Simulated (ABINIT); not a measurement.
A series of runs on GaN (P6_3mc).

The database entry behind the starting cell has ideal inner coordinates that were not refined, so it need not match the best structure at ambient conditions.

```cif
data_structure
_symmetry_space_group_name_H-M 'P 1'
_symmetry_Int_Tables_number 1
_cell_length_a 3.1900
_cell_length_b 3.1900
_cell_length_c 5.1890
_cell_angle_alpha 90.000
_cell_angle_beta 90.000
_cell_angle_gamma 120.000
_cell_volume 45.73
loop_
_atom_site_label
_atom_site_type_symbol
_atom_site_fract_x
_atom_site_fract_y
_atom_site_fract_z
_atom_site_occupancy
Ga1 Ga 0.66667 0.33333 0.00000 1
Ga2 Ga 0.33333 0.66667 0.50000 1
N3 N 0.66667 0.33333 0.37500 1
N4 N 0.33333 0.66667 0.87500 1
```

The cell and positions come from the Crystallography Open Database and are kept as given unless a step says otherwise.

Binding of the lowest exciton below the direct gap on several meshes. The term is the screened Coulomb energy of one cell of the mesh. Program: ABINIT 10.8.3.

```csv
run,mesh cell's Coulomb term (eV),binding (eV)
15×15×8,0.1604,0.165
12×12×8,0.1861,0.190
9×9×6,0.2481,0.251
6×6×4,0.3722,0.369
```

Fit the values against the mesh cell's Coulomb term by a straight line and predict the withheld run, 12×12×6 (mesh cell's Coulomb term = 0.2048). How good is the prediction?

Least squares: the means are x = 0.2417 and y = 0.244 eV; Σ(x − x̄)(y − ȳ) = 0.02581 and Σ(x − x̄)² = 0.02677, so the slope is 0.9642.

binding: 0.011 +0.9642 x eV, with an r.m.s. residual of 0.001 eV. It predicts 0.208 eV; the run gave 0.208 eV, a miss of +0.000 eV, 0 % of the range of the series. The prediction is good.

The binding follows the mesh's own term while the mesh is too coarse to resolve the exciton, and levels off only beyond that, so no converged binding can be read from this line.

Limits: not at the basis limit; no spin-orbit coupling.

Wall times in the study that this comes from, which may hold more runs than are used here (ABINIT, PBE, GaN, 4 atoms, cutoff 45 Ha), all on 4 MPI ranks of Arm Neoverse V1, shared host:

| run | k-mesh | bands | empty bands | screening cutoff | wall time |
| --- | --- | --- | --- | --- | --- |
| SCF | 6×6×4 | – | – | – | 42 s |
| states at fixed density | 6×6×4 | 137 | – | – | 5.8 min |
| BSE | 6×6×4 | 27 | 1 | 3 Ha | 5.9 s |
| states at fixed density | 9×9×6 | 38 | – | – | 37 s |
| BSE | 9×9×6 | 27 | 1 | 3 Ha | 25 s |
| states at fixed density | 12×12×6 | 38 | – | – | 57 s |
| BSE | 12×12×6 | 27 | 1 | 3 Ha | 74 s |
| states at fixed density | 12×12×8 | 38 | – | – | 71 s |
| BSE | 12×12×8 | 27 | 1 | 3 Ha | 2.3 min |
| states at fixed density | 15×15×8 | 38 | – | – | 1.7 min |
| BSE | 15×15×8 | 27 | 1 | 3 Ha | 6.7 min |

Each time is that of one step. Some steps read the files of earlier runs, which need not all be listed here.

[Paths, hosts, dates, memory and timing lines, banners, echoed tables and standing remarks are left out of the program output.]

[Logs are printed without paths, hosts, clocks, repeated set-up lines and the standing remarks that a program may print on its own settings, such as how far it seeks lower states.]

[Runs of the session that timed out or met a known fault of the program may be left out.]

[Hosts, paths, dates, database ids (printed as entryN), source tags and the programs' standing remarks are cut or masked in the printed files.]

[G0W0 gaps are taken among the corrected bands and points alone; a level outside them can change the order at an edge.]

[Where the unnamed code stands beside ABINIT at settings called matched, ABINIT's density can come from a denser mesh and the files from another edition; pairs whose starting gaps differed by over 0.03 eV were left out, so agreement reads better than it is.]
